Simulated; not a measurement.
## N_i (6-fold void) in Al3GaN4 (Pm), charge −1

Wanted: the geometry of N_i (6-fold void) at charge −1 in Al3GaN4 (Pm), and the states that it brings. We take a cell of 96 host atoms with 1 N put in.

Program: an electronic-structure code. Level of theory: plane-wave PAW DFT, PBEsol and r2SCAN; relaxation and single points of a defect supercell at fixed charge in a uniform background. Results are calculated unless marked as measured.

Most raw output is cut from this account.

**1. The structure**

The cell holds 97 atoms: 36 Al, 12 Ga and 49 N. Cell: a = 10.087 Å, b = 9.390 Å, c = 10.836 Å, α = 90.0°, β = 90.0°, γ = 90.0°. It derives from Al3GaN4 (space group Pm). Nearest the centre at fractional (0.409, 0.288, 0.022): N97 at 0.00 Å, Al58 at 1.86 Å, Al67 at 1.86 Å, N24 at 1.86 Å, N15 at 1.86 Å, N54 at 2.03 Å, Al1 at 2.07 Å, Al74 at 2.47 Å. The cell carries charge −1.

Known beforehand: the electronic dielectric constant, (4.99, 4.79, 4.80), and the static one, (9.98, 8.63, 8.67), from a response run on this crystal (DFPT, PBEsol) at that run's own cell.

The cell's shortest repeat is 9.4 Å.

The total moment is held at 2 μB.

**2. Relaxing the atoms, PBEsol**

Each atom starts 0.05 Å or so off its site in a random direction. Forces are taken at one point at (¼, ¼, ¼). The cell holds 1 electron more than the neutral one, with a uniform background that keeps it neutral on the whole. The moment is locked at 2 μB to get this spin state; other moments, where tried, are runs of their own.

qm1_M2.relax/input.yaml reads:

```yaml
crystal:
  lattice:
    - [5.04346018, 0.0, 0.00012639]
    - [0.0, 3.13005226, 0.0]
    - [-0.00322408, 0.0, 5.41800952]
  atoms:
    - { symbol: Al, position: [0.50022857, 0.5, 0.16733093] }
    - { symbol: Al, position: [0.00091951, 0.5, 0.83480524] }
    - { symbol: Al, position: [0.00108727, 0.0, 0.33169215] }
    - { symbol: Ga, position: [0.49941951, 0.0, 0.66620202] }
    - { symbol: "N", position: [0.11117457, 0.0, 0.66632662] }
    - { symbol: "N", position: [0.12245535, 0.5, 0.16715505] }
    - { symbol: "N", position: [0.6251239, 0.5, 0.84019356] }
    - { symbol: "N", position: [0.62319033, 0.0, 0.32629544] }
  supercell: [2, 3, 2]
  defects:
    - { interstitial: { symbol: "N", position: [0.408744, 0.288057, 0.022429] } }
total_charge: -1
basis:
  ecutwfc: 420
  xc_grid: 2
hamiltonian:
  xc: pbesol
kpoints:
  mp_grid: { grid: [1, 1, 1], shift: [0.25, 0.25, 0.25] }
magnetization:
  spin_polarized: true
  initial_magnetization: 2
  spin_locking: { lock_magnetization: hard }
scf:
  occupations: { method: fixed }
  max_iter: 100
output:
  forces: true
  charged_corrections: { epsilon: [4.99, 4.79, 4.8], static_epsilon: [9.98, 8.63, 8.67] }
relax:
  f_tol: 0.02
  max_steps: 80
  random_displacement: { amplitude: 0.05, seed: 6010 }
checkpoint:
  write: "../qm1_M2.relax.run"
  compress: false
  write_wavefunctions: true
  write_every: 100000
```

Launch:

```
> dft run input.yaml --threads 4 --pin off --max-ram 14131MiB --backend cpu --events-out ev --progress --plain --runs-dir out
```

Elapsed: 7.1 min, on 4 threads of Intel Xeon Platinum 8488C (Sapphire Rapids), shared host; peak memory 3.9 GiB.

The steps of the relaxation (22 of 23):

| step | energy less that of the first step (eV) | largest force component (eV/Å) |
| --- | --- | --- |
| 1 | 0.0000 | 4.3599 |
| 2 | -3.4064 | 3.0131 |
| 3 | -4.8523 | 0.6333 |
| 4 | -4.9333 | 0.2616 |
| 5 | -4.9549 | 0.2108 |
| 6 | -4.9745 | 0.2210 |
| 7 | -4.0794 | 2.7123 |
| 8 | -4.9997 | 0.2125 |
| 9 | -4.9815 | 0.3902 |
| 10 | -5.0240 | 0.2087 |
| 11 | -5.0295 | 0.1560 |
| 13 | -5.0355 | 0.0543 |
| 14 | -5.0380 | 0.1060 |
| 15 | -5.0398 | 0.0478 |
| 16 | -5.0415 | 0.0581 |
| 17 | -5.0390 | 0.1506 |
| 18 | -5.0437 | 0.0554 |
| 19 | -5.0460 | 0.0493 |
| 20 | -5.0011 | 0.4334 |
| 21 | -5.0461 | 0.0378 |
| 22 | -5.0397 | 0.1066 |
| 23 | -5.0468 | 0.0181 |

Relaxation steps 7, 9, 12, 17, 20, 22 were tried and not accepted.

The atoms that moved most (Å, from the sites as typed, ahead of the random displacement, the mean shift of all atoms taken out):

| atom | dx | dy | dz | length |
| --- | --- | --- | --- | --- |
| N97 | 0.158 | 0.360 | -0.174 | 0.430 |
| N15 | -0.159 | -0.175 | -0.131 | 0.270 |
| N70 | 0.143 | 0.143 | 0.095 | 0.224 |
| Ga12 | -0.085 | -0.124 | -0.079 | 0.170 |
| N24 | -0.097 | 0.013 | 0.120 | 0.155 |
| Al74 | -0.008 | -0.069 | 0.109 | 0.129 |
| N54 | 0.095 | -0.057 | 0.064 | 0.128 |
| Al58 | -0.101 | 0.021 | 0.024 | 0.106 |

The largest force component ends at 0.0181 eV/Å, within the tolerance of 0.02 eV/Å. The energy fell by 5.05 eV, counted from the randomly displaced start.

Neighbours of N97 at the end:

| atom | distance (Å) |
| --- | --- |
| Al58 | 1.875 |
| Al67 | 1.877 |
| Al74 | 1.935 |
| N24 | 2.200 |
| N31 | 2.282 |
| N54 | 2.326 |
| N15 | 2.366 |
| Al1 | 2.386 |
| N77 | 2.394 |

**3. Single point on the relaxed structure**

The relaxed structure is kept and the sampling changed to a 2×2×2 shifted mesh. This run also reports how far each state near the gap is spread, and the spin density at the nuclei.

The sampling is now a 2×2×2 shifted mesh.

qm1_M2.point/input.yaml reads:

```yaml
crystal:
  checkpoint: "../qm1_M2.relax.run"
  host: checkpoint
total_charge: -1
basis:
  ecutwfc: 420
  xc_grid: 2
hamiltonian:
  xc: pbesol
kpoints:
  mp_grid: { grid: [2, 2, 2], shift: [0.5, 0.5, 0.5] }
magnetization:
  spin_polarized: true
  initial_magnetization: 2
  spin_locking: { lock_magnetization: hard }
scf:
  occupations: { method: fermi_dirac, width: 0.01 }
  max_iter: 100
output:
  forces: true
  eigenvalues: true
  charged_corrections:
    epsilon: [4.99, 4.79, 4.8]
    static_epsilon: [9.98, 8.63, 8.67]
    defect_position: [0.408744, 0.288057, 0.022429]
  eigenstates: { localisation: true }
  populations: true
  efg: {}
  band_densities: [{ bands: [v1, v1] }, { bands: [c1, c1] }]
  write_density: true
  write_potential: true
  volumetric_format: npy
checkpoint:
  read: "../qm1_M2.relax.run"
  write: "../qm1_M2.point.run"
  compress: false
  write_wavefunctions: false
  write_every: 100000
```

Elapsed: 2.4 min, on 4 threads; peak memory 6.8 GiB; 8.8 min of CPU time.

Under PBEsol at a 2×2×2 shifted mesh the largest force component on this structure is 0.02 eV/Å.

From eigenstates.tsv, first k-point; energies on the run's zero. The participation number counts the atoms that a state is spread over, of 97; bands count from 0.

| spin | band | energy (eV) | occupation | participation | largest share on | share |
| --- | --- | --- | --- | --- | --- | --- |
| down | 248 | 7.394 | 1.00 | 53.0 | N31 | 0.04 |
| down | 249 | 7.424 | 1.00 | 48.2 | N79 | 0.05 |
| down | 250 | 7.463 | 1.00 | 53.0 | N15 | 0.05 |
| down | 251 | 7.620 | 1.00 | 52.3 | N15 | 0.05 |
| down | 252 | 7.651 | 1.00 | 39.2 | N15 | 0.08 |
| down | 253 | 9.096 | 1.00 | 4.8 | N97 | 0.40 |
| down | 254 | 9.877 | 0.00 | 4.6 | N97 | 0.43 |
| down | 255 | 10.263 | 0.00 | 3.9 | N97 | 0.49 |
| down | 256 | 12.036 | 0.00 | 84.8 | N87 | 0.02 |
| down | 257 | 12.497 | 0.00 | 84.4 | Al34 | 0.02 |
| down | 258 | 12.769 | 0.00 | 82.3 | Ga12 | 0.03 |
| up | 250 | 7.436 | 1.00 | 53.0 | N15 | 0.05 |
| up | 251 | 7.594 | 1.00 | 53.1 | N15 | 0.04 |
| up | 252 | 7.620 | 1.00 | 39.1 | N15 | 0.08 |
| up | 253 | 8.685 | 1.00 | 5.8 | N97 | 0.37 |
| up | 254 | 8.755 | 1.00 | 6.2 | N97 | 0.36 |
| up | 255 | 8.954 | 1.00 | 4.9 | N97 | 0.42 |
| up | 256 | 12.023 | 0.00 | 84.9 | N87 | 0.02 |
| up | 257 | 12.489 | 0.00 | 84.7 | Al34 | 0.02 |
| up | 258 | 12.757 | 0.00 | 82.5 | Ga12 | 0.03 |
| up | 259 | 12.918 | 0.00 | 91.2 | Ga4 | 0.02 |
| up | 260 | 13.004 | 0.00 | 85.0 | Ga52 | 0.02 |

Under PBEsol at the first k-point of a 2×2×2 shifted mesh, the highest filled state is spin down, spread over 5 of 97 atoms, and the lowest empty one, 0.78 eV above it, is spin down, spread over 5 of 97 atoms.

Valence electrons by atom (Löwdin), nearest atoms first, with the excess over far atoms of the same element, which can also hold differences between inequivalent host sites (the log counts sites from 0):

| atom | distance from the centre (Å) | electrons | excess |
| --- | --- | --- | --- |
| N97 | 0.42 | 5.636 | -0.309 |
| Al58 | 1.78 | 1.934 | 0.013 |
| Al67 | 1.86 | 1.931 | 0.010 |
| Al1 | 2.01 | 1.919 | -0.002 |
| N24 | 2.02 | 5.854 | -0.091 |
| N15 | 2.14 | 5.847 | -0.098 |
| N54 | 2.15 | 5.944 | -0.001 |
| Al74 | 2.36 | 1.925 | 0.004 |

The largest moments in the atoms' spheres: N97 0.88, N24 0.16, N54 0.14, N31 0.11, N77 0.11, N21 0.02 μB.

Contact couplings A = (2/3) μ0 ge μB gN μN ρs / (2S h), for each element's most abundant magnetic isotope:

| atom | isotope | distance from the centre (Å) | contact spin density (e/Å³) | A (MHz) |
| --- | --- | --- | --- | --- |
| Ga20 | 69Ga | 3.85 | 1.42 | 113.4 |
| Ga44 | 69Ga | 4.44 | 1.07 | 85.4 |
| N24 | 14N | 2.02 | 1.03 | 24.6 |
| N31 | 14N | 2.56 | 0.763 | 18.3 |
| Al67 | 27Al | 1.86 | -0.191 | -16.5 |
| N54 | 14N | 2.15 | 0.641 | 15.3 |
| N97 | 14N | 0.42 | 0.591 | 14.1 |
| N77 | 14N | 2.66 | 0.568 | 13.6 |
| Al58 | 27Al | 1.78 | -0.157 | -13.6 |
| Al74 | 27Al | 2.36 | -0.156 | -13.5 |

Spin density in the ac plane at fractional y = 0.288, through the centre, with atoms of Al and Ga and N within 0.45 Å of it.

Ten even steps from '0' (0.00 e/Å³) to '9' (0.61 e/Å³), each cell a mean:
```
0000000000114410000000000000
0000000000001000000000000000
0000000000000000000000000000
0000000000000001000000000000
0000000000000000000000000000
0000000000000000000000000000
0000000000000000000000000000
0000000000000000000000000000
0000000000000000000000000000
0000000000000000000000000000
0000000000000000000000000000
0000000000000000000000000000
0000000000000000000000000000
0000000000000000000000000000
0000000000000000000000000000
0000000000000000000000000000
0000000000000000000000000000
0000000000000000000000000000
0000000000000000000000000000
0000000001000000000000000000
0000000011000000000000000000
0000000000011000000000000000
0000000000267300000000000000
0000000001369720000000000000
```
Columns run along a (10.1 Å), rows up along c (10.8 Å). Atoms in or near the plane, at fractional coordinates: Al at (0.00, 0.17), Ga at (0.25, 0.34), N at (0.05, 0.34), N at (0.30, 0.17), Al at (0.00, 0.67), Ga at (0.25, 0.83), N at (0.05, 0.83), N at (0.31, 0.66), Ga at (0.75, 0.33), N at (0.56, 0.33), N at (0.82, 0.16), Al at (0.50, 0.66), Ga at (0.75, 0.83), N at (0.56, 0.83) and more.

Electrostatic potential energy in the ac plane at fractional y = 0.288, through the centre, with atoms of Al and Ga and N within 0.45 Å of it. With pseudopotentials it is smooth inside the atoms' cores, unlike the true potential.

Ten even steps from '_' (-22 eV) to '@' (12 eV), each cell a mean:
```
@@@@@@@@@@@@@@@@@@@@%%--::++%%@@@@@@@@@@@@@@@@@@@@@@@@@@
%%%%@@@@@@%%####%%@@@@@@%%%%%%@@@@@@@@@@%%##%%@@@@@@@@%%
##++**%%%%**----==##@@@@@@%%%%####@@%%**==--==##@@@@@@%%
--__..**##--::::::++%%@@@@@@++____**##==::::::++%%@@@@@@
++..::##%%==::::--**%%@@@@@@**....**%%++::::--**%%@@@@@@
####%%@@@@##++++**%%@@@@@@%%######@@@@##**++**%%@@@@@@%%
==++##@@@@@@@@%%**##@@%%**++==++##@@@@@@@@%%**##%%%%**==
++==**%%@@@@@@++____++##====++==**%%@@@@@@**____++##====
====**%%@@@@@@++....**%%++======**%%@@@@@@**....**%%++==
++**%%@@@@@@%%%%##%%@@@@##**++**%%@@@@@@%%%%##%%@@@@##**
%%@@@@@@@@@@%%%%@@@@@@@@@@%%%%@@@@@@@@@@%%%%@@@@@@@@@@%%
@@@@@@@@@@@@@@@@@@@@@@@@@@@@@@@@@@@@@@@@@@@@@@@@@@@@@@@@
%%@@@@@@@@@@@@@@@@@@@@@@@@%%%%@@@@@@@@@@@@@@@@@@@@@@@@%%
%%%%@@@@@@%%####%%@@@@@@@@%%%%%%@@@@@@@@%%%%%%@@@@@@@@%%
##++**%%%%++----==##@@@@@@%%##++**@@%%**==--++##@@@@@@%%
--__..**##--::::--**@@@@@@%%==____####==::::::**%%@@@@@@
++::--##%%==::::--##@@@@@@@@**::::##%%==::::--**@@@@@@@@
####%%@@@@%%****##%%@@@@@@%%%%%%%%@@@@##++++**%%@@@@@@%%
==++##@@@@@@@@##==**@@@@##++++**%%@@@@@@@@%%****%%%%##++
++==++%%@@@@@@--__..##%%++======**%%@@@@@@**____++##++==
====**%%@@@@@@**::==%%%%++======**%%@@@@@@##::..**%%++==
++**%%@@@@@@%%%%%%%%@@%%##****##%%@@@@@@%%%%%%%%@@@@%%**
%%@@@@@@@@@@%%%%%%@@%%==--**%%@@@@@@@@@@%%%%@@@@@@@@@@@@
@@@@@@@@@@@@@@@@@@@@**____--%%@@@@@@@@@@@@@@@@@@@@@@@@@@
```
Columns run along a (10.1 Å; values clipped at the 3rd and 97th percentile), rows up along c (10.8 Å). Atoms in or near the plane, at fractional coordinates: Al at (0.00, 0.17), Ga at (0.25, 0.34), N at (0.05, 0.34), N at (0.30, 0.17), Al at (0.00, 0.67), Ga at (0.25, 0.83), N at (0.05, 0.83), N at (0.31, 0.66), Ga at (0.75, 0.33), N at (0.56, 0.33), N at (0.82, 0.16), Al at (0.50, 0.66), Ga at (0.75, 0.83), N at (0.56, 0.83) and more.

Valence density in the ac plane at fractional y = 0.288, through the centre, with atoms of Al and Ga and N within 0.45 Å of it. It is the smooth field of the valence electrons, not physical close to the nuclei.

Ten steps, logarithmic in the rise over the least value, from '0' (0.06 × 1e0 e/Å³) to '9' (8.74 × 1e0 e/Å³), each cell a mean:
```
1100000112466531000001110000
2321112222244332211123321111
4553235642112345532355432113
6765459973101357754589731113
5664348863101356653478631013
4443224443211245432234432112
2221112455421122211124554211
0111013577532001110135775320
1221113566532112211135665321
2321112444321123211124443211
2221001121100122210011211001
1110000110000011100001100000
1110001111000011000001110000
2322112332111123211122321111
5554346653211345532355432113
6765458963101367653589631113
5664347753101356643478531013
3442223443211234432234432112
2221013555421122210124554221
0111014676531001110135675420
1221113565432112211135665321
2322112343333322211123443211
2221001122456532110011211001
1110000013577631000000100000
```
Columns run along a (10.1 Å), rows up along c (10.8 Å). Atoms in or near the plane, at fractional coordinates: Al at (0.00, 0.17), Ga at (0.25, 0.34), N at (0.05, 0.34), N at (0.30, 0.17), Al at (0.00, 0.67), Ga at (0.25, 0.83), N at (0.05, 0.83), N at (0.31, 0.66), Ga at (0.75, 0.33), N at (0.56, 0.33), N at (0.82, 0.16), Al at (0.50, 0.66), Ga at (0.75, 0.83), N at (0.56, 0.83) and more.

**4. Single point, r2SCAN**

r2SCAN on the same structure is run to see how far the result rests on the functional, though not on the errors that semilocal functionals share; the sampling changes too, to one point at (¼, ¼, ¼), so differences hold both changes. This run also reports how far each state near the gap is spread, and the spin density at the nuclei.

The sampling is now one point at (¼, ¼, ¼).

qm1_M2.r2scan/input.yaml, as its differences from qm1_M2.point/input.yaml of step 3:

```diff
@@ -5,8 +5,8 @@
 basis:
-  ecutwfc: 420
+  ecutwfc: 500
   xc_grid: 2
 hamiltonian:
-  xc: pbesol
+  xc: r2scan
 kpoints:
-  mp_grid: { grid: [2, 2, 2], shift: [0.5, 0.5, 0.5] }
+  mp_grid: { grid: [1, 1, 1], shift: [0.25, 0.25, 0.25] }
 magnetization:
@@ -32,5 +32,5 @@
   volumetric_format: npy
+  elf: true
 checkpoint:
-  read: "../qm1_M2.relax.run"
-  write: "../qm1_M2.point.run"
+  write: "../qm1_M2.r2scan.run"
   compress: false
```

Wall time 82 s (4 threads); peak memory 4.8 GiB; 5.3 min of CPU time.

Under r2SCAN at one point at (¼, ¼, ¼) the largest force component on this structure is 0.22 eV/Å, so it isn't at rest in these settings.

Under r2SCAN at one point at (¼, ¼, ¼), the highest filled state is spin down, spread over 5 of 97 atoms, and the lowest empty one, 1.31 eV above it, is spin down, spread over 4 of 97 atoms.

The largest moments in the atoms' spheres: N97 0.96, N24 0.17, N54 0.14, N31 0.11, N77 0.11, N21 0.02 μB.

Isotropic hyperfine couplings from the contact spin densities (Fermi contact term with core polarisation, no dipolar part), the largest:

| atom | isotope | distance from the centre (Å) | contact spin density (e/Å³) | A (MHz) |
| --- | --- | --- | --- | --- |
| Ga20 | 69Ga | 3.85 | 1.35 | 107.6 |
| Ga44 | 69Ga | 4.44 | 1.05 | 83.4 |
| N97 | 14N | 0.42 | 1.19 | 28.6 |
| N24 | 14N | 2.02 | 1.15 | 27.4 |
| Al67 | 27Al | 1.86 | -0.249 | -21.5 |

Spin density in the ac plane at fractional y = 0.288, through the centre, with atoms of Al and Ga and N within 0.45 Å of it.

Ten even steps from '0' (-0.01 e/Å³) to '9' (0.66 e/Å³), each cell a mean:
```
0000000000114410000000000000
0000000000001000000000000000
0000000000000000000000000000
0000000000000001000000000000
0000000000000000000000000000
0000000000000000000000000000
0000000000000000000000000000
0000000000000000000000000000
0000000000000000000000000000
0000000000000000000000000000
0000000000000000000000000000
0000000000000000000000000000
0000000000000000000000000000
0000000000000000000000000000
0000000000000000000000000000
0000000000000000000000000000
0000000000000000000000000000
0000000000000000000000000000
0000000000000000000000000000
0000000001000000000000000000
0000000011000000000000000000
0000000000011000000000000000
0000000000267310000000000000
0000000001369720000000000000
```
Columns run along a (10.1 Å), rows up along c (10.8 Å). Atoms in or near the plane, at fractional coordinates: Al at (0.00, 0.17), Ga at (0.25, 0.34), N at (0.05, 0.34), N at (0.30, 0.17), Al at (0.00, 0.67), Ga at (0.25, 0.83), N at (0.05, 0.83), N at (0.31, 0.66), Ga at (0.75, 0.33), N at (0.56, 0.33), N at (0.82, 0.16), Al at (0.50, 0.66), Ga at (0.75, 0.83), N at (0.56, 0.83) and more.

From the caveats of place-levels on the PBEsol run of this state at a 2×2×2 shifted mesh, each cut to its opening words:

- charge −1 (2 μB): its displacements don't fall off away from the defect: farther atoms stand 0.021 Å off the host's places
- charge −1 (2 μB): flagged: stability check not made

**5. Outcome**

| Quantity | Value |
| --- | --- |
| charge | −1 |
| total moment | 2.00 μB, locked in the input |
| energy over the lowest state of this charge, uncorrected | 2.42 eV |
| energy gained in the first finished relaxation of this state as set up | 5.05 eV, from the start as set up |
| largest displacement from the places given at the start (PBEsol) | 0.43 Å |
| neighbours of N97 (PBEsol) | Al 1.87, Al 1.88, Al 1.94, N 2.20, N 2.28, N 2.33, N 2.37 Å |
| correction by place-levels, image charge and alignment (PBEsol) | 0.11 eV |
| highest filled state at the first k-point (PBEsol, 2×2×2 shifted mesh) | spin down, spread over 5 of 97 atoms |
| lowest empty state at the first k-point (PBEsol, 2×2×2 shifted mesh) | 0.78 eV above it, spin down, spread over 5 of 97 atoms |
| largest moment in an atom's sphere (PBEsol, 2×2×2 shifted mesh) | 0.88 μB on N97 |
| largest contact hyperfine coupling (PBEsol, 2×2×2 shifted mesh) | 113 MHz (69Ga, Ga20) |
| highest filled state at the first k-point (r2SCAN, one point at (¼, ¼, ¼)) | spin down, spread over 5 of 97 atoms |
| lowest empty state at the first k-point (r2SCAN, one point at (¼, ¼, ¼)) | 1.31 eV above it, spin down, spread over 4 of 97 atoms |
| largest moment in an atom's sphere (r2SCAN, one point at (¼, ¼, ¼)) | 0.96 μB on N97 |

In words: At charge −1 the cell relaxes by 5.05 eV from its start (a figure that depends in part on that start) in its first finished relaxation; after the last one (PBEsol) atoms stand up to 0.43 Å from the places given at the start; at the first k-point (PBEsol, 2×2×2 shifted mesh) the highest filled state is spread over 5 of 97 atoms and the lowest empty one lies 0.78 eV above it. place-levels (PBEsol) holds charge −1 at 0 μB (lowest) and 2 μB (2.42 eV over the lowest), and puts (0/−1) at 2.07 eV and (−1/−2) at 4.81 eV (no change of the lowest state) above the valence top, with a gap of 3.48 eV. Another run of this charge, with another spin or start, lies 2.42 eV lower under PBEsol at a 2×2×2 shifted mesh, so this is not the ground state. The energy fell by 5.047 eV from the randomly displaced start; against the sites as typed, N97 ends farthest off, by 0.43 Å, once the mean shift is taken out. What this leaves open (PBEsol results): PBEsol makes the gap too small and tends to spread out bound carriers.

[Logs are printed without paths, hosts, clocks, repeated set-up lines and the standing remarks that a program may print on its own settings, such as how far it seeks lower states.]

[Hosts, paths, dates, database ids (printed as entryN), source tags and the programs' standing remarks are cut or masked in the printed files.]

[A defect's name tells the site on which it was built; relaxed atoms can leave that site.]

[For some hosts the program warned that the k-mesh of the response run may be too coarse for force constants and the static dielectric constant; such warnings are not shown here.]
